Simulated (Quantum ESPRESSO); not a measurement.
# PbS (Galena): converging a phonon run

Which settings are enough for the phonons of PbS (Galena)?

Main program and level: Quantum ESPRESSO 7.5; DFT LDA, scalar-relativistic, plane waves, PseudoDojo norm-conserving pseudopotentials.

This is a report of a sequence of runs, with most program output left out.

The database entry behind the starting cell differs from later determinations by our own check (about 0.1 % short), so it need not match the best structure at ambient conditions.

## Step 1: Starting point

The structure is cubic, space group Fm-3m (No. 225). Conventional cell: a = 5.931 Å, b = 5.931 Å, c = 5.931 Å, α = 90.00°, β = 90.00°, γ = 90.00°. Pb has 6 S at 2.97 Å nearest. Nearest to S lie 6 Pb at 2.97 Å. Farther neighbours and most contacts between anions are not listed.

## Step 2: A first look

A cheap run with smearing and empty bands tells whether the crystal has a gap, which decides between fixed occupations and smearing later on.

The input, probe.in:

```
&control
   calculation = 'scf'
   prefix = 'x'
   outdir = './tmp'
   pseudo_dir = './pseudo'
   tprnfor = .true.
   tstress = .true.
   verbosity = 'high'
/
&system
   ibrav = 2
   celldm(1) = 11.20891051
   nat = 2
   ntyp = 2
   ecutwfc = 56.0
   occupations = 'smearing'
   smearing = 'gaussian'
   degauss = 0.01
/
&electrons
   conv_thr = 1.0d-07
   mixing_beta = 0.7
   electron_maxstep = 100
/
ATOMIC_SPECIES
 Pb    207.2000  Pb.upf
 S      32.0600  S.upf
ATOMIC_POSITIONS crystal
 Pb     0.000000000   0.000000000   0.000000000
 S      0.500000000   0.500000000   0.500000000
K_POINTS automatic
 6 6 6 0 0 0
```

The run is started by

```sh
OMP_NUM_THREADS=1 mpirun -n 8 pw.x -nk 8 -in probe.in > probe.out
```

Run time: 1.7 s. Hardware: 8 MPI ranks of Arm Neoverse V2, shared host.

Numbers from this step:

```
volume per atom   : 26.09 Å³
pressure          : -2.657 GPa
gap on the k-mesh : 0.2439 eV
```

A gap of 0.24 eV on this mesh is too small to trust, so smearing is kept; the start stands at -2.7 GPa.

## Step 3: Relaxation

The relaxation runs at a cutoff a fifth above that of the response, since stress converges more slowly with the basis than frequencies do. Forces and stress are brought to rest with tight thresholds.

The input, relax.in:

```
&control
   calculation = 'vc-relax'
   prefix = 'x'
   outdir = './tmp'
   pseudo_dir = './pseudo'
   tprnfor = .true.
   tstress = .true.
   forc_conv_thr = 2.0d-05
   etot_conv_thr = 1.0d-07
   nstep = 40
/
&system
   ibrav = 2
   celldm(1) = 11.20891051
   nat = 2
   ntyp = 2
   ecutwfc = 67
   occupations = 'smearing'
   smearing = 'gaussian'
   degauss = 0.002
/
&electrons
   conv_thr = 1.0d-11
   mixing_beta = 0.7
   electron_maxstep = 100
/
&ions
/
&cell
   press_conv_thr = 0.2
/
ATOMIC_SPECIES
 Pb    207.2000  Pb.upf
 S      32.0600  S.upf
ATOMIC_POSITIONS crystal
 Pb     0.000000000   0.000000000   0.000000000
 S      0.500000000   0.500000000   0.500000000
K_POINTS automatic
 12 12 12 0 0 0
```

The run is started by

```sh
OMP_NUM_THREADS=1 mpirun -n 8 pw.x -nk 8 -in relax.in > relax.out
```

Elapsed: 45 s, on 8 MPI ranks.

Relaxation path:

```
step  energy less that of the first step (eV)  largest force (eV/Å)  pressure (GPa)  volume (Å³)
   1                                   0.0000                0.0000           -2.57        52.17
   2                                  -0.0094                0.0000           -1.84        51.49
   3                                  -0.0174                0.0000           -0.66        50.48
   4                                  -0.0184                0.0000            0.03        49.93
   5                                  -0.0184                0.0000            0.00        49.96
   6                                  -0.0184                0.0000            0.00        49.96
   7                                  -0.0184                0.0000            0.00        49.96
```

```
conventional cell, symmetrised  before  after  change
                         a (Å)   5.931  5.846  -1.4 %
                         b (Å)   5.931  5.846  -1.4 %
                         c (Å)   5.931  5.846  -1.4 %
              volume (Å³/atom)   26.09  24.98  -4.2 %
```

The relaxed structure:

```xyz
2
Lattice="-2.9232 0.0000 2.9232 0.0000 2.9232 2.9232 -2.9232 2.9232 0.0000" Properties=species:S:1:pos:R:3 pbc="T T T"
Pb    0.0000    0.0000    0.0000
S    -2.9232    2.9232    2.9232
```

The last row of the table of steps is pw.x's closing run on a basis chosen anew for the final cell, so its energy can jump.

Read from the output:

- volume per atom: 24.98 Å³
- pressure: -0.001 GPa
- gap on the k-mesh: 0.07800 eV

The volume changes by -4.2 % from the cell with which this run began.

## Step 4: Ground state

Perturbation theory inherits every error of the wavefunctions, so the threshold is set near the limit of the arithmetic. Smearing stays on, as the first look found no gap above 0.3 eV.

The input, scf.in:

```
&control
   calculation = 'scf'
   prefix = 'x'
   outdir = './tmp'
   pseudo_dir = './pseudo'
   tprnfor = .true.
   tstress = .true.
/
&system
   ibrav = 2
   celldm(1) = 11.04818726
   nat = 2
   ntyp = 2
   ecutwfc = 56.0
   occupations = 'smearing'
   smearing = 'gaussian'
   degauss = 0.002
/
&electrons
   conv_thr = 1.0d-12
   mixing_beta = 0.7
   electron_maxstep = 100
/
ATOMIC_SPECIES
 Pb    207.2000  Pb.upf
 S      32.0600  S.upf
ATOMIC_POSITIONS crystal
 Pb     0.000000000   0.000000000   0.000000000
 S      0.500000000   0.500000000   0.500000000
K_POINTS automatic
 12 12 12 0 0 0
```

The run is started by

```sh
OMP_NUM_THREADS=1 mpirun -n 8 pw.x -nk 8 -in scf.in > scf.out
```

It took 6.3 s on 8 MPI ranks.

This step gave:

- pressure: -0.005 GPa
- gap on the k-mesh: 0.07790 eV

The cell stands at -0.005 GPa, close enough for phonons.

## Step 5: Zone-centre response

At q = 0 one unit cell holds all displacements; symmetry groups them into irreducible representations that are solved one by one. With smeared occupations no response to a homogeneous field can be asked.

The input, ph.in:

```
phonons
&inputph
   prefix = 'x'
   outdir = './tmp'
   fildyn = 'g.dyn'
   tr2_ph = 1.0d-18
   alpha_mix(1) = 0.4
   nmix_ph = 8
/
0.000000000000 0.000000000000 0.000000000000
```

The run is started by

```sh
OMP_NUM_THREADS=1 mpirun -n 8 ph.x -nk 8 -in ph.in > ph.out
```

Elapsed: 80 s, on 8 MPI ranks; 11 min of CPU time.

Read from the output:

- largest acoustic frequency at the zone centre before the sum rule: -1.28 cm⁻¹
- highest optical zone-centre mode (no LO-TO term): 69.36 cm⁻¹
- lowest optical zone-centre mode: 69.36 cm⁻¹

The acoustic modes at Γ come out as far as 1.3 cm⁻¹ from zero, where they should vanish, a small numerical error.

## Step 6: Zone-centre analysis

A rigid shift of the crystal must cost nothing, but grids and finite bases break this; the acoustic sum rule is imposed before the matrix is diagonalised again.

The input, dynmat.in:

```
&input
   fildyn = 'g.dyn'
   asr = 'simple'
   fileig = 'dynmat.eig'
/
```

The run is started by

```sh
dynmat.x -in dynmat.in > dynmat.out
```

Run time: 0.46 s. Hardware: 1 thread.

This step gave:

* highest optical zone-centre mode (no LO-TO term): 69.37 cm⁻¹
* lowest optical zone-centre mode: 69.37 cm⁻¹

Unit eigenvectors of the mass-weighted matrix after the sum rule; no LO-TO term. The modes at Γ (shares of kinetic energy by element, %):

```
mode  frequency (cm⁻¹)  symmetry  Pb %  S %
   1               0.0  acoustic    87   13
   2               0.0  acoustic    87   13
   3               0.0  acoustic    87   13
   4              69.4       T1u    13   87
   5              69.4       T1u    13   87
   6              69.4       T1u    13   87
```

Displacements in mode 5 (69.4 cm⁻¹), the largest set to 1:
```
Pb1  0.00  0.00 -0.15
S2   0.00  0.00  1.00
```

The rule moves no optical mode by more than 0.1 cm⁻¹.

## Step 7: Ground state, cutoff 20 Ry

Energy, stress and frequencies converge at unlike rates, so the cutoff is scanned on the frequencies themselves.

Edit scf.in of step 4 so:

```diff
@@ -13,3 +13,3 @@
    ntyp = 2
-   ecutwfc = 56.0
+   ecutwfc = 20.0
    occupations = 'smearing'
```

The run is started by

```sh
OMP_NUM_THREADS=1 mpirun -n 8 pw.x -nk 8 -in scf.in > scf.out
```

Elapsed: 1.7 s, on 8 MPI ranks; 13 s of CPU time.

## Step 8: Linear response at Γ, cutoff 20 Ry

It starts from a fresh copy of the ground state of step 7.

Edit ph.in of step 5 so:

```diff
@@ -4,3 +4,3 @@
    outdir = './tmp'
-   fildyn = 'g.dyn'
+   fildyn = 's.dyn'
    tr2_ph = 1.0d-18
```

The run is started by

```sh
OMP_NUM_THREADS=1 mpirun -n 8 ph.x -nk 8 -in ph.in > ph.out
```

It took 17 s on 8 MPI ranks.

## Step 9: Ground state, cutoff 28 Ry

Edit scf.in of step 7 so:

```diff
@@ -13,3 +13,3 @@
    ntyp = 2
-   ecutwfc = 20.0
+   ecutwfc = 28.0
    occupations = 'smearing'
```

The run is started by

```sh
OMP_NUM_THREADS=1 mpirun -n 8 pw.x -nk 8 -in scf.in > scf.out
```

The job ended after 2.6 s (8 MPI ranks; 20 s of CPU time).

## Step 10: Zone-centre response, cutoff 28 Ry

It starts from a fresh copy of the ground state of step 9.

ph.in is that of step 8.

The run is started by

```sh
OMP_NUM_THREADS=1 mpirun -n 8 ph.x -nk 8 -in ph.in > ph.out
```

Elapsed: 31 s, on 8 MPI ranks.

## Step 11: Ground state, cutoff 36 Ry

Edit scf.in of step 9 so:

```diff
@@ -13,3 +13,3 @@
    ntyp = 2
-   ecutwfc = 28.0
+   ecutwfc = 36.0
    occupations = 'smearing'
```

The run is started by

```sh
OMP_NUM_THREADS=1 mpirun -n 8 pw.x -nk 8 -in scf.in > scf.out
```

It took 3.2 s on 8 MPI ranks.

## Step 12: Linear response at Γ, cutoff 36 Ry

It starts from a fresh copy of the ground state of step 11.

ph.in is that of step 10.

The run is started by

```sh
OMP_NUM_THREADS=1 mpirun -n 8 ph.x -nk 8 -in ph.in > ph.out
```

Wall time 37 s (8 MPI ranks); 4.9 min of CPU time.

## Step 13: Self-consistent run for the response, cutoff 45 Ry

Edit scf.in of step 11 so:

```diff
@@ -13,3 +13,3 @@
    ntyp = 2
-   ecutwfc = 36.0
+   ecutwfc = 45.0
    occupations = 'smearing'
```

The run is started by

```sh
OMP_NUM_THREADS=1 mpirun -n 8 pw.x -nk 8 -in scf.in > scf.out
```

It took 4.8 s on 8 MPI ranks.

## Step 14: Linear response at Γ, cutoff 45 Ry

It starts from a fresh copy of the ground state of step 13.

ph.in is that of step 12.

The run is started by

```sh
OMP_NUM_THREADS=1 mpirun -n 8 ph.x -nk 8 -in ph.in > ph.out
```

The job ended after 59 s (8 MPI ranks).

The highest optical mode lies at 69.0 cm⁻¹, -2.3 from the run before.

## Step 15: Zone-centre response, cutoff 56 Ry

It starts from a fresh copy of the ground state of step 4.

ph.in is that of step 14.

Run time: 78 s. Hardware: 8 MPI ranks; 10 min of CPU time.

The highest optical mode lies at 69.4 cm⁻¹, +0.3 from the run before.

## Step 16: Ground state, cutoff 70 Ry

Edit scf.in of step 13 so:

```diff
@@ -13,3 +13,3 @@
    ntyp = 2
-   ecutwfc = 45.0
+   ecutwfc = 70.0
    occupations = 'smearing'
```

The run is started by

```sh
OMP_NUM_THREADS=1 mpirun -n 8 pw.x -nk 8 -in scf.in > scf.out
```

Run time: 9.3 s. Hardware: 8 MPI ranks.

## Step 17: Zone-centre response, cutoff 70 Ry

It starts from a fresh copy of the ground state of step 16.

ph.in is that of step 15.

The run is started by

```sh
OMP_NUM_THREADS=1 mpirun -n 8 ph.x -nk 8 -in ph.in > ph.out
```

Run time: 2.2 min. Hardware: 8 MPI ranks; 17 min of CPU time.

The highest optical mode lies at 69.4 cm⁻¹, +0.0 from the run before.

## Step 18: The series together: ecutwfc

No sum rule. Series, by row:

```
ecutwfc (Ry)  mode 1 (cm⁻¹)  mode 2 (cm⁻¹)  mode 3 (cm⁻¹)  mode 4 (cm⁻¹)  mode 5 (cm⁻¹)  mode 6 (cm⁻¹)  pressure (GPa)  CPU time (s)
          20           1.03           1.03           1.03          101.3          101.3          101.3          -406.6         148.3
          28           1.35           1.35           1.35          58.45          58.45          58.45            -138           269
          36          -0.69          -0.69          -0.69          71.28          71.28          71.28           -26.5         318.2
          45          -1.11          -1.11          -1.11          69.01          69.01          69.01           -1.66         506.7
          56          -1.28          -1.28          -1.28          69.36          69.36          69.36           -0.01         674.8
          70          -1.21          -1.21          -1.21          69.39          69.39          69.39               0          1117
```

Shifts of the modes along the series. Frequency less that of the tightest run, optical mode 1 against ecutwfc:

```
ecutwfc (Ry)  frequency less that of the tightest run, optical mode 1 (cm⁻¹)
        20.0                                                            31.9
        28.0                                                           -10.9
        36.0                                                            1.89
        45.0                                                           -0.38
        56.0                                                           -0.03
        70.0                                                               0
```

The optical modes lie up to 32.0 cm⁻¹ from the reference run of the series, and 0.03 cm⁻¹ in the run next to it. These are the frequencies of ph.x before the sum rule.

## Step 19: Self-consistent run for the response, k mesh 2×2×2

Edit scf.in of step 16 so:

```diff
@@ -13,3 +13,3 @@
    ntyp = 2
-   ecutwfc = 70.0
+   ecutwfc = 56.0
    occupations = 'smearing'
@@ -30,2 +30,2 @@
 K_POINTS automatic
- 12 12 12 0 0 0
+ 2 2 2 0 0 0
```

The run is started by

```sh
OMP_NUM_THREADS=1 mpirun -n 8 pw.x -nk 2 -in scf.in > scf.out
```

It took 1.1 s on 8 MPI ranks; 8 s of CPU time.

## Step 20: Zone-centre response, k mesh 2×2×2

The response is a sum over the zone, so the k mesh is scanned at a fixed cell.

It starts from a fresh copy of the ground state of step 19.

ph.in is that of step 17.

The run is started by

```sh
OMP_NUM_THREADS=1 mpirun -n 8 ph.x -nk 2 -in ph.in > ph.out
```

It took 8.8 s on 8 MPI ranks.

## Step 21: Self-consistent run for the response, k mesh 3×3×3

Edit scf.in of step 19 so:

```diff
@@ -30,2 +30,2 @@
 K_POINTS automatic
- 2 2 2 0 0 0
+ 3 3 3 0 0 0
```

The run is started by

```sh
OMP_NUM_THREADS=1 mpirun -n 8 pw.x -nk 4 -in scf.in > scf.out
```

Wall time 1.1 s (8 MPI ranks); 7.9 s of CPU time.

## Step 22: Zone-centre response, k mesh 3×3×3

It starts from a fresh copy of the ground state of step 21.

ph.in is that of step 20.

The run is started by

```sh
OMP_NUM_THREADS=1 mpirun -n 8 ph.x -nk 4 -in ph.in > ph.out
```

The job ended after 8.7 s (8 MPI ranks).

## Step 23: Self-consistent run for the response, k mesh 4×4×4

Edit scf.in of step 21 so:

```diff
@@ -30,2 +30,2 @@
 K_POINTS automatic
- 3 3 3 0 0 0
+ 4 4 4 0 0 0
```

The run is started by

```sh
OMP_NUM_THREADS=1 mpirun -n 8 pw.x -nk 8 -in scf.in > scf.out
```

It took 1.6 s on 8 MPI ranks.

## Step 24: Zone-centre response, k mesh 4×4×4

It starts from a fresh copy of the ground state of step 23.

ph.in is that of step 22.

The run is started by

```sh
OMP_NUM_THREADS=1 mpirun -n 8 ph.x -nk 8 -in ph.in > ph.out
```

Run time: 13 s. Hardware: 8 MPI ranks; 1.7 min of CPU time.

## Step 25: Self-consistent run for the response, k mesh 6×6×6

Edit scf.in of step 23 so:

```diff
@@ -30,2 +30,2 @@
 K_POINTS automatic
- 4 4 4 0 0 0
+ 6 6 6 0 0 0
```

The run is started by

```sh
OMP_NUM_THREADS=1 mpirun -n 8 pw.x -nk 8 -in scf.in > scf.out
```

Run time: 2.2 s. Hardware: 8 MPI ranks; 16 s of CPU time.

## Step 26: Linear response at Γ, k mesh 6×6×6

It starts from a fresh copy of the ground state of step 25.

ph.in is that of step 24.

The run is started by

```sh
OMP_NUM_THREADS=1 mpirun -n 8 ph.x -nk 8 -in ph.in > ph.out
```

It took 23 s on 8 MPI ranks; 3 min of CPU time.

## Step 27: Self-consistent run for the response, k mesh 8×8×8

Edit scf.in of step 25 so:

```diff
@@ -30,2 +30,2 @@
 K_POINTS automatic
- 6 6 6 0 0 0
+ 8 8 8 0 0 0
```

The run is started by

```sh
OMP_NUM_THREADS=1 mpirun -n 8 pw.x -nk 8 -in scf.in > scf.out
```

The job ended after 3.4 s (8 MPI ranks; 26 s of CPU time).

## Step 28: Linear response at Γ, k mesh 8×8×8

It starts from a fresh copy of the ground state of step 27.

ph.in is that of step 26.

The run is started by

```sh
OMP_NUM_THREADS=1 mpirun -n 8 ph.x -nk 8 -in ph.in > ph.out
```

The job ended after 38 s (8 MPI ranks).

## Step 29: Zone-centre response, k mesh 12×12×12

It starts from a fresh copy of the ground state of step 4.

ph.in is that of step 28.

Elapsed: 79 s, on 8 MPI ranks.

The highest optical mode lies at 69.4 cm⁻¹, +83.5 from the run before.

## Step 30: Self-consistent run for the response, k mesh 16×16×16

Edit scf.in of step 27 so:

```diff
@@ -30,2 +30,2 @@
 K_POINTS automatic
- 8 8 8 0 0 0
+ 16 16 16 0 0 0
```

The run is started by

```sh
OMP_NUM_THREADS=1 mpirun -n 8 pw.x -nk 8 -in scf.in > scf.out
```

It took 12 s on 8 MPI ranks.

## Step 31: Linear response at Γ, k mesh 16×16×16

It starts from a fresh copy of the ground state of step 30.

ph.in is that of step 29.

The run is started by

```sh
OMP_NUM_THREADS=1 mpirun -n 8 ph.x -nk 8 -in ph.in > ph.out
```

The job ended after 2.6 min (8 MPI ranks).

The highest optical mode lies at 77.1 cm⁻¹, +7.8 from the run before.

## Step 32: The series together: k divisions

No sum rule. Series, by row:

```
k divisions (longest)  mode 1 (cm⁻¹)  mode 2 (cm⁻¹)  mode 3 (cm⁻¹)  mode 4 (cm⁻¹)  mode 5 (cm⁻¹)  mode 6 (cm⁻¹)  pressure (GPa)  CPU time (s)
                    2         -430.1         -430.1         -430.1          -0.99          -0.99          -0.99            2.73          77.9
                    3           1.09           1.09           1.09          54.25          54.25          54.25           -1.29          75.7
                    4         -209.7         -209.7         -209.7          -1.19          -1.19          -1.19            0.06         114.9
                    6         -98.07         -98.07         -98.07           0.42           0.42           0.42           -0.06         194.1
                    8         -14.17         -14.17         -14.17          -0.77          -0.77          -0.77           -0.02         328.5
                   12          -1.28          -1.28          -1.28          69.36          69.36          69.36           -0.01         682.2
                   16          -1.49          -1.49          -1.49          77.11          77.11          77.11           -0.01          1357
```

Shifts of the modes along the series. Table of frequency less that of the tightest run, optical mode 1 by k divisions:

```
k divisions  frequency less that of the tightest run, optical mode 1 (cm⁻¹)
       2.00                                                            -507
       3.00                                                           -22.9
       4.00                                                            -287
       6.00                                                            -175
       8.00                                                           -91.3
      12.00                                                           -7.75
      16.00                                                               0
```

The loosest runs are far off; in its optical modes the run next to the reference lies 7.75 cm⁻¹ from it.

## Step 33: Self-consistent run for the response, ecutrho 224 Ry

Edit scf.in of step 30 so:

```diff
@@ -30,2 +30,2 @@
 K_POINTS automatic
- 16 16 16 0 0 0
+ 12 12 12 0 0 0
```

The run is started by

```sh
OMP_NUM_THREADS=1 mpirun -n 8 pw.x -nk 8 -in scf.in > scf.out
```

It took 6.2 s on 8 MPI ranks.

## Step 34: Zone-centre response, ecutrho 224 Ry

The density cutoff sets the real-space grid. Four times the wave cutoff is exact for the density of norm-conserving files; finer grids help exchange and correlation, core corrections and augmentation charges.

It starts from a fresh copy of the ground state of step 33.

ph.in is that of step 31.

The run is started by

```sh
OMP_NUM_THREADS=1 mpirun -n 8 ph.x -nk 8 -in ph.in > ph.out
```

Wall time 80 s (8 MPI ranks).

The highest optical mode lies at 69.4 cm⁻¹.

## Step 35: Self-consistent run for the response, ecutrho 336 Ry

Edit scf.in of step 33 so:

```diff
@@ -14,2 +14,3 @@
    ecutwfc = 56.0
+   ecutrho = 336.0
    occupations = 'smearing'
```

The run is started by

```sh
OMP_NUM_THREADS=1 mpirun -n 8 pw.x -nk 8 -in scf.in > scf.out
```

The job ended after 6.6 s (8 MPI ranks).

## Step 36: Linear response at Γ, ecutrho 336 Ry

It starts from a fresh copy of the ground state of step 35.

ph.in is that of step 34.

The run is started by

```sh
OMP_NUM_THREADS=1 mpirun -n 8 ph.x -nk 8 -in ph.in > ph.out
```

Run time: 84 s. Hardware: 8 MPI ranks.

The highest optical mode lies at 69.4 cm⁻¹, +0.0 from the run before.

## Step 37: Self-consistent run for the response, ecutrho 448 Ry

Edit scf.in of step 35 so:

```diff
@@ -14,3 +14,3 @@
    ecutwfc = 56.0
-   ecutrho = 336.0
+   ecutrho = 448.0
    occupations = 'smearing'
```

The run is started by

```sh
OMP_NUM_THREADS=1 mpirun -n 8 pw.x -nk 8 -in scf.in > scf.out
```

The job ended after 6.6 s (8 MPI ranks; 52 s of CPU time).

(Continued in part 2 of 2.)

[Host names and launcher messages were left out of these logs when they were recorded.]

[Logs are printed without paths, hosts, clocks, repeated set-up lines and the standing remarks that a program may print on its own settings, such as how far it seeks lower states.]

[Hosts, paths, dates, database ids (printed as entryN), source tags and the programs' standing remarks are cut or masked in the printed files.]
